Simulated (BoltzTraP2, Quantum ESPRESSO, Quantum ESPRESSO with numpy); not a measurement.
# NiO2: deformation potentials from strained cells, part 3 of 3

Aim: how do the band edges of NiO2 move and split under small strains? The cell was relaxed beforehand at this level; its volume lies 2.4 % over that of the starting entry.

Quantum ESPRESSO 7.5; DFT PBEsol, scalar-relativistic, plane waves, PseudoDojo norm-conserving pseudopotentials.

So far. Step 2 (Ground state): At this level the gap is 0.93 eV on the k-mesh of the self-consistent run, which can miss the band edges. Step 3 (Curvature at the band edges): The refined gap is 0.889 eV, 43 meV under the value on the ground-state mesh, which misses an extremum.

## Step 15: Strained cell: along z, -1 %

bands.in reads:

```
 &control
  verbosity = 'high'
    calculation='bands',
    prefix='x',
    outdir='./tmp',
    pseudo_dir='./pseudo',
 /
 &system
  nbnd = 21
    ibrav=0,
    nat=3,
    ntyp=2,
    ecutwfc=98.0,
    occupations='fixed',
 /
 &electrons
  diago_full_acc = .true.
  diago_thr_init = 1.0d-9
    conv_thr=1.0d-10,
    mixing_beta=0.7,
    electron_maxstep=100,
 /
 ATOMIC_SPECIES
 Ni     58.6934  Ni.upf
 O      15.9990  O.upf
CELL_PARAMETERS angstrom
     2.785240992    0.000000000    0.000000000
    -1.392620497    2.412089455    0.000000000
     0.000000000    0.000000000    4.729492672
ATOMIC_POSITIONS crystal
 Ni     0.000000000   0.000000000   0.500000000
 O      0.666666667   0.333333333   0.696779739
 O      0.333333333   0.666666667   0.303220261
K_POINTS crystal
 9
  -0.275806712  0.275806712  0.304875048 1
   0.000000000 -0.275806712  0.304875048 1
  -0.275806712  0.000000000 -0.304875048 1
   0.418813460  0.290593270  0.000000000 1
  -0.290593270 -0.290593270  0.000000000 1
  -0.290593270 -0.418813460  0.000000000 1
  -0.120380138  0.120380138  0.481811939 1
   0.000000000 -0.120380138  0.481811939 1
  -0.120380138  0.000000000 -0.481811939 1
```

The run is started by

```console
$ OMP_NUM_THREADS=1 mpirun -n 4 pw.x -nk 4 -in bands.in > bands.out
```

Output:

```text
[banner, memory and clock lines left out]
Program PWSCF v.7.5

     Atomic positions and unit cell read from directory:
     ./tmp/x.save/

     Message from routine setup:
     using ibrav=0 with symmetry is DISCOURAGED, use correct ibrav instead

     G-vector sticks info

     bravais-lattice index     =            0
     lattice parameter (alat)  =       5.2633  a.u.
     unit-cell volume          =     214.4210 (a.u.)^3
     number of atoms/cell      =            3
     number of atomic types    =            2
     number of electrons       =        30.00
[...]
9.1612  17.9838  19.6750  22.1681  23.3634

          k =-0.2758-0.1592-0.1795 (  3507 PWs)   bands (ev):

[...]
9.1612  17.9838  19.6750  22.1681  23.3634

          k = 0.4188 0.5774 0.0000 (  3508 PWs)   bands (ev):

[...]
8.6065  20.6072  21.6853  22.5003  22.5508

     [... levels at further points cut ...]
          k =-0.1204-0.0695-0.2837 (  3530 PWs)   bands (ev):

   -96.8161 -57.4023 -57.3966 -57.1202 -12.3513 -10.1672   1.2522   1.5189
     2.0420   4.3523   4.6398   5.5132   5.8476   6.2465   7.2190   8.9559
     9.3219  17.2024  17.5952  21.1348  25.5670

     XML data file, pseudopotentials, collected wavefunctions
```

The job ended after 2 s (4 MPI ranks of Arm Neoverse V2, shared host; peak memory 0.16 GiB; 7.5 s of CPU time).

From the highest filled level of the list; bands 1 to 15 are filled. Levels at the listed points:

```csv
k1,k2,k3,band 13 (eV),band 14 (eV),band 15 (eV),band 16 (eV),band 17 (eV),band 18 (eV)
-0.2758,0.2758,0.3049,-0.9775,-0.9446,-0.329,0.8708,1.942,10.76
0,-0.2758,0.3049,-0.9775,-0.9446,-0.329,0.8708,1.942,10.76
-0.2758,0,-0.3049,-0.9775,-0.9446,-0.329,0.8708,1.942,10.76
0.4188,0.2906,0,-1.771,-1.012,-0.5496,1.278,1.387,13.39
-0.2906,-0.2906,0,-1.771,-1.012,-0.5496,1.278,1.387,13.39
-0.2906,-0.4188,0,-1.771,-1.012,-0.5496,1.278,1.387,13.39
-0.1204,0.1204,0.4818,-1.371,-0.9725,0,1.737,2.103,9.983
0,-0.1204,0.4818,-1.371,-0.9725,0,1.737,2.103,9.983
-0.1204,0,-0.4818,-1.371,-0.9725,0,1.737,2.103,9.983
```

## Step 16: Deformation potentials

Levels of different cells share no zero. Differences between bands need none; single edges are taken against the potential at the nuclei and a deep semicore band.

This step: DFT PBEsol, scalar-relativistic, plane waves, PseudoDojo norm-conserving pseudopotentials (Quantum ESPRESSO with numpy post-processing).

Numbers from this step:

```
modulus for uniform scaling (Voigt)     : 90.9 GPa
conduction volume potential             : -1.841 eV, from the deepest semicore band
valence volume potential                : -0.987 eV, from the deepest semicore band
longitudinal constants                  : 319.6, 319.6, 6.2 GPa, along x, y and z of the run's Cartesian frame, ions relaxed
effective acoustic potentials           : 2.45, 0.97 eV, electrons and holes, as the scattering model takes them: the volume part, with a shear part where a uniaxial potential or b and d were obtained; below cubic symmetry the r.m.s. over the strain directions that were run, each counted once
bulk modulus                            : 6.2 GPa
volume deformation potential of the gap : -0.853 eV, dE_gap/dlnV
```

Central differences at +-0.01; hydro per unit volume strain; mean over a degenerate set; potential at the nuclei: smooth potential under a Gaussian of 0.2 Å, mean over atoms; neither reference gives absolute potentials. Deformation, by row:

```csv
strain,band,point,kx (Å⁻¹),ky (Å⁻¹),kz (Å⁻¹),"dE/d(strain), from the electrostatic potential at the nuclei (eV)",the same from the deepest semicore band (eV),lowest branch less the mean (eV),highest branch less the mean (eV)
hydro,conduction,"(0,0.28,-0.3)",-0.622,0.359,0.401,-1.308,-1.841,-,-
hydro,conduction,Γ-K 0.87,-1.311,0,0,-0.814,-1.346,-,-
hydro,valence,"(0,0.12,-0.48)",-0.272,0.157,0.634,-0.454,-0.987,-,-
xx,conduction,"(0,0.28,-0.3)",-0.622,0.359,0.401,-3.061,-3.884,-,-
xx,conduction,"(0,0.28,-0.3)",0,-0.718,0.401,-1.023,-1.846,-,-
xx,conduction,Γ-K 0.87,-1.311,0,0,0.228,-0.596,-,-
xx,conduction,Γ-K 0.87,-0.656,-1.135,0,-2.503,-3.326,-,-
xx,valence,"(0,0.12,-0.48)",-0.272,0.157,0.634,-0.352,-1.175,-,-
xx,valence,"(0,0.12,-0.48)",0,-0.314,0.634,0.028,-0.795,-,-
zz,conduction,"(0,0.28,-0.3)",-0.622,0.359,0.401,0.839,0.886,-,-
zz,conduction,Γ-K 0.87,-1.311,0,0,0.746,0.794,-,-
zz,valence,"(0,0.12,-0.48)",-0.272,0.157,0.634,-0.903,-0.856,-,-
```

One per cent more volume, by uniform scaling, moves the gap of 0.89 eV by -9 meV.

## Step 17: Outcome

```json
{
 "modulus for uniform scaling (Voigt)": "90.9 GPa",
 "conduction volume potential": "-1.841 eV, from the deepest semicore band",
 "valence volume potential": "-0.987 eV, from the deepest semicore band",
 "longitudinal constants": "319.6, 319.6, 6.2 GPa, along x, y and z of the run's Cartesian frame, ions relaxed",
 "effective acoustic potentials": "2.45, 0.97 eV, electrons and holes, as the scattering model takes them: the volume part, with a shear part where a uniaxial potential or b and d were obtained; below cubic symmetry the r.m.s. over the strain directions that were run, each counted once",
 "bulk modulus": "6.2 GPa",
 "volume deformation potential of the gap": "-0.853 eV, dE_gap/dlnV"
}
```

The gap changes by -0.85 eV per unit of uniform volume strain; no pressure coefficient is given, since the simple scheme used here fails for monoclinic and triclinic cells, for very soft cells and where levels near the edge can cross. Uniform shrinking of the cell opens the gap. Differences between bands need no reference. Shifts of a single edge depend on the reference, and neither one used here is absolute. The run has no spin, although the cell holds d or f elements that can carry moments.

[Launcher and loader lines and one remark on files are left out of these logs.]

[Logs are printed without paths, hosts, clocks, repeated set-up lines and the standing remarks that a program may print on its own settings, such as how far it seeks lower states.]

[Hosts, paths, dates, database ids (printed as entryN), source tags and the programs' standing remarks are cut or masked in the printed files.]
